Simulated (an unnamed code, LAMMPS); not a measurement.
**Forces and charges in aqueous K+ and HSO4-, 2.1 mol of salt per kg of water at 300 K (173 atoms)**

Aim: energy, forces, charges and density of states of aqueous K+ and HSO4-, 2.1 mol of salt per kg of water at 300 K (173 atoms) at a fixed geometry.

Main program and level: unnamed code; Kohn-Sham DFT, r2SCAN+D4, PAW (set soft_2), plane waves.

## Step 1: Starting point

The cell holds 173 atoms: 61 O, 2 S, 108 H and 2 K. Its edges and angles: a = 12.028 Å, b = 12.028 Å, c = 12.028 Å, α = 90.0°, β = 90.0°, γ = 90.0°. 53 H2O, 2 K+, 2 HSO4- placed at random, at 1.17 g/cm³; overlaps pushed apart, then 10 ps at 420 K with Joung-Cheatham ions (J. Phys. Chem. B 112, 9020 (2008)); MMFF94 bonds, angles, torsions, charges and radii (Halgren, J. Comput. Chem. 17, 490 (1996)) in harmonic and 12-6 forms; SPC/E water (Berendsen, Grigera and Straatsma, J. Phys. Chem. 91, 6269 (1987)); charges of ions scaled by 0.85. Snapshot after 20 ps at 300 K and fixed volume.

Before any run, some limits are plain. The network of contacts between molecules at the start is that of the classical potential that made the cell, and needn't be the one that DFT or experiment would give. The concentration wasn't checked against solubility and may exceed it. The density was typed from a rule of thumb and may lie off the real one at this temperature. Sampling is at Γ alone, for a cell whose shortest periodic width is 12 Å.

## Step 2: How the cell was made

A classical potential supplies the starting structure, since it reaches far longer times than DFT.

This step: classical MD, Joung-Cheatham ions (J. Phys. Chem. B 112, 9020 (2008)); MMFF94 bonds, angles, torsions, charges and radii (Halgren, J. Comput. Chem. 17, 490 (1996)) in harmonic and 12-6 forms; SPC/E water (Berendsen, Grigera and Straatsma, J. Phys. Chem. 91, 6269 (1987)); charges of ions scaled by 0.85 (LAMMPS 22 Jul 2025 - Update 4).

File in.lmp:

```
# aqueous K+ and HSO4-, 2.1 mol of salt per kg of water
units real
atom_style full
boundary p p p
bond_style harmonic
angle_style harmonic
dihedral_style opls
improper_style harmonic
special_bonds lj 0 0 0.5 coul 0 0 0.75
read_data data.lmp
neigh_modify delay 0 every 1 check yes one 4000
comm_modify cutoff 12.0
timestep 0.5
thermo_style custom step time temp pe press density
thermo_modify norm yes
# push overlapping molecules apart
pair_style soft 2.6
pair_coeff * * 0.0
variable a equal ramp(1,60)
fix ad all adapt 1 pair soft a * * v_a
velocity all create 420 839833 mom yes dist gaussian
fix lim all nve/limit 0.03
fix lan all langevin 420 420 50 839834 zero yes
thermo 1000
run 3000 post no
unfix ad
pair_style lj/cut/coul/long 9.0
pair_modify mix arithmetic tail yes
pair_coeff 1 1 0.0763 3.0430   # O
pair_coeff 2 2 0.2681 3.4180   # S
pair_coeff 3 3 0.0763 3.0960   # O
pair_coeff 4 4 0.0100 1.2000   # H
pair_coeff 5 5 0.1553 3.1660   # O
pair_coeff 6 6 0.0000 1.0000   # H
# [... 20 lines left out ...]
compute msd all msd com yes
thermo 5000
fix md all nvt temp 300 300 100
run 20000 post no
print "== T300: mean square displacement over the hold $(c_msd[4]:%.2f) A^2"
unfix md
uncompute msd
write_dump all custom T300.dump id type xs ys zs modify sort id
```

The run is started by

```
lmp -in in.lmp -log none -nocite
```

The program printed:

```text
LAMMPS (22 Jul 2025 - Update 4)
Reading data file ...
  orthogonal box = (0 0 0) to (12.02799 12.02799 12.02799)
  173 atoms
  orthogonal box = (0 0 0) to (12.02799 12.02799 12.02799)
  116 bonds
  67 angles
  6 dihedrals
   Step          Time           Temp          PotEng         Press         Density
         0   0              420            0.41293373     9898.9608      1.1709997
      1000   500            417.33064      1.2195981      35675.234      1.1709997
      2000   1000           449.38398      0.99696313     37266.302      1.1709997
      3000   1500           456.33159      0.95645559     45985.21       1.1709997
[... 30 lines left out ...]
   Step          Time           Temp          PotEng         Press         Density
[... 4 lines left out ...]
   Step          Time           Temp          PotEng         Press         Density
[... 2 lines left out ...]
     25000   24000          343.34525     -5.7259197      2186.7787      1.1709997
     30000   29000          300.6555      -5.7825262      70.087365      1.1709997
     35000   34000          295.29482     -5.7686974      2577.8545      1.1709997
     37000   36000          299.55717     -5.736671       1788.9014      1.1709997
== T300: mean square displacement over the hold 19.50 A^2
```

The input also reads data.lmp (atoms, bonds and types; not printed here).

## Step 3: Plane-wave single point

The electrons are solved once, with the atoms held.

File input.yaml:

```yaml
crystal:
  lattice:
    - [12.02799, 0.0, 0.0]
    - [0.0, 12.02799, 0.0]
    - [0.0, 0.0, 12.02799]
  atoms:
    - { symbol: O, position: [0.13252, 0.06929, 0.70709] }
    - { symbol: S, position: [0.24298, 0.00784, 0.67772] }
    - { symbol: O, position: [0.24037, 0.90422, 0.73693] }
    - { symbol: O, position: [0.23993, 0.9918, 0.55941] }
    - { symbol: O, position: [0.3294, 0.08587, 0.70821] }
    - { symbol: H, position: [0.06902, 0.02164, 0.68655] }
    - { symbol: O, position: [0.34593, 0.354, 0.24185] }
    - { symbol: S, position: [0.35815, 0.23107, 0.28812] }
    - { symbol: O, position: [0.30603, 0.23904, 0.39711] }
    - { symbol: O, position: [0.2941, 0.17254, 0.20714] }
    - { symbol: O, position: [0.47398, 0.21312, 0.28547] }
    - { symbol: H, position: [0.37679, 0.39845, 0.30386] }
    - { symbol: O, position: [0.17331, 0.94152, 0.93998] }
    - { symbol: H, position: [0.19648, 0.92568, 0.86173] }
    - { symbol: H, position: [0.18175, 0.02277, 0.95548] }
    - { symbol: O, position: [0.01062, 0.31509, 0.49134] }
    - { symbol: H, position: [0.93177, 0.33244, 0.47147] }
    - { symbol: H, position: [0.03289, 0.24317, 0.45608] }
    - { symbol: O, position: [0.46866, 0.82554, 0.38709] }
    - { symbol: H, position: [0.43292, 0.78314, 0.44903] }
    - { symbol: H, position: [0.51916, 0.77507, 0.34449] }
    - { symbol: O, position: [0.48733, 0.61945, 0.89128] }
    - { symbol: H, position: [0.55447, 0.61658, 0.94024] }
    - { symbol: H, position: [0.4339, 0.55994, 0.914] }
    - { symbol: O, position: [0.02719, 0.5938, 0.52428] }
    - { symbol: H, position: [0.03779, 0.61457, 0.60408] }
    - { symbol: H, position: [0.95896, 0.5469, 0.51668] }
    - { symbol: O, position: [0.64785, 0.28145, 0.63109] }
    - { symbol: H, position: [0.62454, 0.30156, 0.70832] }
    - { symbol: H, position: [0.60176, 0.21782, 0.60392] }
    - { symbol: O, position: [0.72222, 0.2429, 0.10055] }
    - { symbol: H, position: [0.71496, 0.22516, 0.18145] }
    [... 135 atom lines left out ...]
    - { symbol: H, position: [0.42318, 0.24585, 0.06368] }
    - { symbol: O, position: [0.19258, 0.16248, 0.00147] }
    - { symbol: H, position: [0.24664, 0.15533, 0.06423] }
    - { symbol: H, position: [0.2246, 0.21194, 0.94281] }
    - { symbol: K, position: [0.231, 0.42615, 0.53688] }
    - { symbol: K, position: [0.53972, 0.85513, 0.98004] }
kpoints:
  mp_grid: { grid: [1, 1, 1] }
hamiltonian:
  xc: r2scan
  dispersion: d4
scf:
  occupations: { method: fixed }
output:
  forces: true
  stress: true
  populations: true
  dos:
    method: { smearing: { sigma: 0.1 } }
    de: 0.1
    projected: { site_lists: { H: [H], K: [K], O: [O], S: [S] } }
  eigenvalues: true
  write_density: true
  write_potential: true
  volumetric_format: npy
```

The run is started by

```
dft run input.yaml --threads 8 --pin off --max-ram 15872MiB --backend cpu --events-out ev --progress --plain --runs-dir out
```

The program printed:

```text
Engine: dft, aarch64-unknown-linux-gnu
Pseudopotentials: kind: paw
Pseudopotential: O, paw, valence charge 6, recommended cutoff 500 eV (meta_gga), O.paw
Pseudopotential: S, paw, valence charge 6, recommended cutoff 500 eV (meta_gga), S.paw
Pseudopotential: H, paw, valence charge 1, recommended cutoff 500 eV (meta_gga), H.paw
Pseudopotential: K, paw, valence charge 9, recommended cutoff 500 eV (meta_gga), K.paw
[... 6 lines on functional and potentials left out ...]
Crystal: 173 atoms, lattice volume = 1740.120 Å³
Basis set: ecut = 500 eV, 43867 PW (Γ), exchange–correlation on 360×360×360 points (64 copies of the dense FFT grid, shifted against one another)
Bands: 425, of which v1, the nominal top of the filled ones, is band 252 counted from 1 (251 counted from 0)
Symmetry: 1 space group operations
Space group: P1 (ITA 1), of the structure as read, at distance tolerance 1.2e-4 Å
k-points: 1
[... 12 lines on functional and potentials left out ...]
Initial density: superposition of atomic densities (neutral atoms: chi_scale 0, normalization atom), corrected by the library's trained network
Initial wavefunctions: pseudopotential atomic-orbital guess
Functional: x = r2scan, c = r2scan; τ floored in thin density (d = 2e-4 eV/Å³)
SCF iter   1: F=—  HF=-41323.420199 eV  |F-HF|=—  |Δ(HF+E_count)|=         —  Δρ=6.26e-3  dr2=6.73e-1  dr2_τ=8.20e0  ethr=1.77e-3  ⟨swp⟩=5.0  Hψ=1631  notcnv=0  defer=170
preconditioner: auto → Resta (q_TF=auto, 2.219 Å⁻¹)  ε∞=2.1  [insulator: Δε(μ)=5.113 eV  Ē_g=18.786 eV  n_scr=340 (ndim 8)  ℏωp=19.8 eV  f_vac=0.255  ε∞_Penn≈2.1]
SCF iter   2: F=—  HF=-41321.172759 eV  |F-HF|=—  |Δ(HF+E_count)|=    2.25e0  Δρ=3.63e-3  dr2=9.72e-2  dr2_τ=2.26e-2  ethr=1.33e-4  ⟨swp⟩=3.0  Hψ=748  notcnv=0  defer=171
SCF iter   3: F=—  HF=-41321.144404 eV  |F-HF|=—  |Δ(HF+E_count)|=   2.84e-2  Δρ=1.41e-3  dr2=2.33e-2  dr2_τ=1.79e-3  ethr=1.93e-5  ⟨swp⟩=2.0  Hψ=391  notcnv=0  defer=171
SCF iter   4: F=—  HF=-41321.159714 eV  |F-HF|=—  |Δ(HF+E_count)|=   1.53e-2  Δρ=2.76e-4  dr2=1.07e-3  dr2_τ=1.62e-4  ethr=4.63e-6  ⟨swp⟩=2.0  Hψ=511  notcnv=0  defer=171
SCF iter   5: F=—  HF=-41321.160006 eV  |F-HF|=—  |Δ(HF+E_count)|=   2.92e-4  Δρ=1.48e-4  dr2=3.06e-4  dr2_τ=4.31e-5  ethr=2.12e-7  ⟨swp⟩=3.0  Hψ=530  notcnv=0  defer=171
SCF iter   6: F=—  HF=-41321.160063 eV  |F-HF|=—  |Δ(HF+E_count)|=   5.72e-5  Δρ=4.22e-5  dr2=3.85e-5  dr2_τ=4.23e-6  ethr=6.07e-8  ⟨swp⟩=2.0  Hψ=506  notcnv=0  defer=170
SCF iter   7: F=—  HF=-41321.160528 eV  |F-HF|=—  |Δ(HF+E_count)|=   4.65e-4  Δρ=1.95e-5  dr2=6.15e-6  dr2_τ=5.56e-7  ethr=7.64e-9  ⟨swp⟩=2.0  Hψ=675  notcnv=0  defer=166
SCF iter   8: F=—  HF=-41321.160535 eV  |F-HF|=—  |Δ(HF+E_count)|=   6.62e-6  Δρ=9.61e-6  dr2=1.25e-6  dr2_τ=1.68e-7  ethr=1.22e-9  ⟨swp⟩=3.0  Hψ=532  notcnv=0  defer=166
SCF iter   9: F=-41321.160536 eV  HF=-41321.160536 eV  |F-HF|=1.75e-7  |Δ(HF+E_count)|=   1.06e-6  Δρ=1.93e-6  dr2=6.96e-8  dr2_τ=7.23e-9  ethr=1.98e-11  ⟨swp⟩=22.0  Hψ=4703  notcnv=0
SCF 1 converged in 9 iterations: F = -41321.160536 eV  dr2 = 6.96e-8
  greatest PAW one-centre occupation: 0.989 electrons in one spin orbital (limit 2), on the K atom at site 171 (counted from 0), in its partial waves of l = 0
WARN: The input density's exchange-correlation potential varies sharply where the density is thin. Do not read a vacuum level from v_tot or v_xc, or from such a field of the output density. On a cell that repeats whose density bears no net charge and no dipole along the vacuum's axis use v_es (v_loc + v_h of the components); [...]
SCF converged after 9 iterations
Free energy (F): -41321.160536 eV
Harris-Foulkes:  -41321.160536 eV  (|F-HF|=1.75e-7)
Internal energy: -41321.160536 eV  (E = F + TS)
E sigma→0 (E₀):  -41321.160536 eV
Fermi energy:    -2.159495 eV
--- Per-component energies (eV) ---
  E_band       = -5104.837499
  E_kinetic    = 12946.229572
  E_local      = -40287.805958  (includes V_loc(G=0)·N_el)
  E_nonlocal   = 3158.521279
  E_hartree    = 14655.223698
  E_xc         = -5842.493395
  E_vxc        = -8369.695672  (∫ρ·V_xc dr)
  E_paw        = -12644.759431  (= ΣΔE_a)
  E_vpaw       = -2432.715402  (= ΣTr[D̂ρ^β])
  E_aug_tail   = 0.017947  (compensation charges beyond the density's cutoff)
  E_vtau       = 570.181217  (kinetic-family band-sum trace: ∫τ·v_τ [+ j·A + Jᵃ·Aᵃ] dr)
  E_ewald      = -13300.669550
  E_disp       = -2.864399  (pairwise vdW)
  E_core_change = -2.560300  (= ΣΔE_core)
  E_smearing   = -0.000000  (= −TS)
  E_closure    = 0.000000  (closes the sum)
  Σ components = -41321.160536   (vs F -41321.160536, Δ=0.00e0)
--- Forces (eV/Å), atoms counted from 1 ---
  atom   1  O     -0.55979547     0.67787585     0.31016929
  atom   2  S     -1.18363603    -0.21914031    -0.72584341
  atom   3  O      0.59164955    -0.62124415     0.63446083
  atom   4  O      0.22265051    -0.22385942    -1.42804009
  atom   5  O     -0.13610375     0.19951008     1.09824606
  atom   6  H     -0.20814515    -0.07592088     0.26944135
  atom   7  O     -0.12469571     0.69210461     0.36097563
  atom   8  S     -0.74887919     3.21673728    -0.78383224
  atom   9  O     -0.10424927    -0.82828589     0.67085423
  atom  10  O     -0.93497488    -1.96226603    -0.74272777
  atom  11  O      1.50883769    -1.48642002     0.36625724
  atom  12  H      0.27933979     0.43193056    -0.34636232
  atom  13  O     -0.02170991     0.65748077    -0.08107753
  atom  14  H     -0.02273000     0.36799197     0.75274344
[...]
atom 172  K     -0.01824472     0.14832207    -0.01829806
  atom 173  K     -0.18611837    -0.04845985    -0.05821709
  max |Σ_I F_I| component: 1.33e-4 eV/Å
--- Stress (GPa, compression-positive) ---
       -2.932882      -0.022747       0.473642
       -0.022746      -3.676562      -0.262620
        0.473643      -0.262620      -3.788762
  P = ⅓ Tr σ = -3.4661 GPa (-34.661 kbar)
--- Band table (eV) ---
  k-point 0: bands = ["-31.1789", "-30.4335", "-27.2591", "-26.8081", [... 409 levels ...], "11.7391", "11.7443", "11.8088", "11.8647", "11.8793", "11.9385", "11.9564", "11.9936", "12.0050", "12.0457", "12.1098", "12.1321"]
--- Löwdin populations: 173 sites ---
  site symbol       q [e]
     0      O      6.6847
     1      S      3.4172
     2      O      6.7587
[...]
172      K      8.1191
  spilling = 0.011533 (of n_electrons = 504.000000)
```

Run time: 36 s. Hardware: 8 threads of Arm Neoverse V2, shared host; peak memory 4.8 GiB; 4.6 min of CPU time.

Reading the cycles: dr2 is the Hartree energy of the density residual (eV), the measure of convergence; HF is the Harris–Foulkes estimate of the energy, which meets the free energy F at convergence.

The program notes that the exchange-correlation potential is rough where the density is thin.

The run gave:

```yaml
free_energy: -41321.1605 eV
free_energy_per_atom: -238.8506 eV/atom
scf_cycles: 9
pressure: -3.466 GPa
r_m_s_force_component: 0.7228 eV/Å
longest_force: 3.394 eV/Å
fermi_energy: -2.159 eV
spacing_of_highest_filled_and_lowest_empty_level: 4.888 eV
spilling_of_the_projection: 0.01153
```

Neighbours are counted within 1.21 Å (H-O), 3.52 Å (O-K), 1.98 Å (O-S).

Length of the force by element and coordination:

| element | coordination | atoms | mean length of the force (eV/Å) | spread | least | most |
| --- | --- | --- | --- | --- | --- | --- |
| H | all | 108 | 1.29 | 0.328 | 0.349 | 1.96 |
| K | all | 2 | 0.176 | 0.0252 | 0.151 | 0.201 |
| K | 6 | 1 | 0.201 | 0 | 0.201 | 0.201 |
| K | 9 | 1 | 0.151 | 0 | 0.151 | 0.151 |
| O | all | 61 | 0.982 | 0.375 | 0.206 | 2.30 |
| O | 1 | 5 | 1.62 | 0.513 | 1.07 | 2.30 |
| O | 2 | 42 | 0.945 | 0.326 | 0.206 | 1.72 |
| O | 3 | 14 | 0.867 | 0.194 | 0.558 | 1.33 |
| S | all | 2 | 2.40 | 0.994 | 1.41 | 3.39 |

Löwdin charges by element and coordination (they lack the spilled electrons, 0.034 e an atom on average):

| element | coordination | atoms | mean charge (e) | spread | least | most |
| --- | --- | --- | --- | --- | --- | --- |
| H | all | 108 | 0.396 | 0.0103 | 0.372 | 0.423 |
| K | all | 2 | 0.866 | 0.0148 | 0.851 | 0.881 |
| K | 6 | 1 | 0.881 | 0 | 0.881 | 0.881 |
| K | 9 | 1 | 0.851 | 0 | 0.851 | 0.851 |
| O | all | 61 | -0.719 | 0.0307 | -0.811 | -0.655 |
| O | 1 | 5 | -0.776 | 0.0225 | -0.811 | -0.753 |
| O | 2 | 42 | -0.709 | 0.0243 | -0.791 | -0.655 |
| O | 3 | 14 | -0.729 | 0.0248 | -0.770 | -0.678 |
| S | all | 2 | 2.58 | 0.002 | 2.58 | 2.58 |

Density of states as counts of states in windows of 1 eV (from the Fermi level), total and the larger projections:

| from (eV) | to (eV) | total | O p | H s |
| --- | --- | --- | --- | --- |
| -18 | -12 | 0.0 | 0.0 | 0.0 |
| -12 | -11 | 10.4 | 0.1 | 0.0 |
| -11 | -10 | 3.6 | 1.0 | 0.2 |
| -10 | -9 | 2.0 | 0.9 | 0.2 |
| -9 | -8 | 6.1 | 4.0 | 1.5 |
| -8 | -7 | 40.5 | 27.6 | 11.0 |
| -7 | -6 | 64.2 | 44.6 | 16.9 |
| -6 | -5 | 9.2 | 6.6 | 1.5 |
| -5 | -4 | 19.4 | 15.3 | 1.9 |
| -4 | -3 | 47.2 | 39.2 | 3.5 |
| -3 | -2 | 50.3 | 44.1 | 2.0 |
| -2 | -1 | 61.1 | 59.3 | 0.4 |
| -1 | 0 | 63.3 | 62.3 | 0.2 |
| 0 | 1 | 0.7 | 0.7 | 0.0 |
| 1 | 4 | 0.0 | 0.0 | 0.0 |
| 4 | 5 | 2.0 | 0.1 | 1.1 |

With fixed occupations the program's Fermi level is the highest filled level; weight inside the gap is the broadening of levels at its edges.

Between -26 and -18 eV lie 122 more states.

The levels nearest the highest filled one (over half full), pooled over k-points and spins:

| level less the highest filled one (eV) | occupation |
| --- | --- |
| -0.394 | 2 |
| -0.371 | 2 |
| -0.249 | 2 |
| -0.222 | 2 |
| -0.160 | 2 |
| 0 | 2 |
| 4.89 | 0 |
| 6.07 | 0 |
| 6.21 | 0 |
| 6.35 | 0 |
| 6.44 | 0 |
| 6.52 | 0 |

Valence density in the bc plane at fractional x = 0.231, with atoms of S and O and H and K within 0.2 Å of it. It is the smooth field of the valence electrons, not physical close to the nuclei.

Ten steps, logarithmic in the rise over the least value, from '0' (0.0 e/Å³) to '9' (6.1 e/Å³), each cell a mean:
```
3223677642000013455310000000023554
3212345642211124567531111110024565
2100112234543223456531122210013553
1000000246775211223211222110013432
1110000135775210011223211000245543
4332100013443100124566420001379975
5553210000111000136998520001479987
4554210000000000147998521001256776
6653100000001222224665311110122456
8742100000014677532221111221112478
9842000000036898741000011232212489
7531000000036888741000001232211357
3211001111113566421100001232100123
0001112333111122234432101222100000
0001123443210001368864211111000000
0001122332100001379975210000000000
0000112211100001257764100000000000
0001233321111000123332100000000000
0002355421011000000111110000000000
0001345421000000000133432111100000
0001222210000000001245565333210000
0001343210000000001244555333221000
0013576420000000011222222111111100
1124687631000011222111000000012222
```
Columns run along b (12.0 Å), rows up along c (12.0 Å). Atoms in or near the plane, at fractional coordinates: S at (0.01, 0.68), O at (0.90, 0.74), O at (0.99, 0.56), H at (0.55, 0.91), H at (0.70, 0.12), O at (0.59, 0.70), H at (0.16, 0.06), H at (0.21, 0.94), K at (0.43, 0.54).

(Part 1 of 2 ends here.)

[Logs are printed without paths, hosts, clocks, repeated set-up lines and the standing remarks that a program may print on its own settings, such as how far it seeks lower states.]

[Hosts, paths, dates, database ids (printed as entryN), source tags and the programs' standing remarks are cut or masked in the printed files.]

[The MMFF94 radii named for the starting cell were scaled by 0.96; in molecules described by MMFF94, hydrogen bound to N, O or S took a small fixed 12-6 site in their place.]
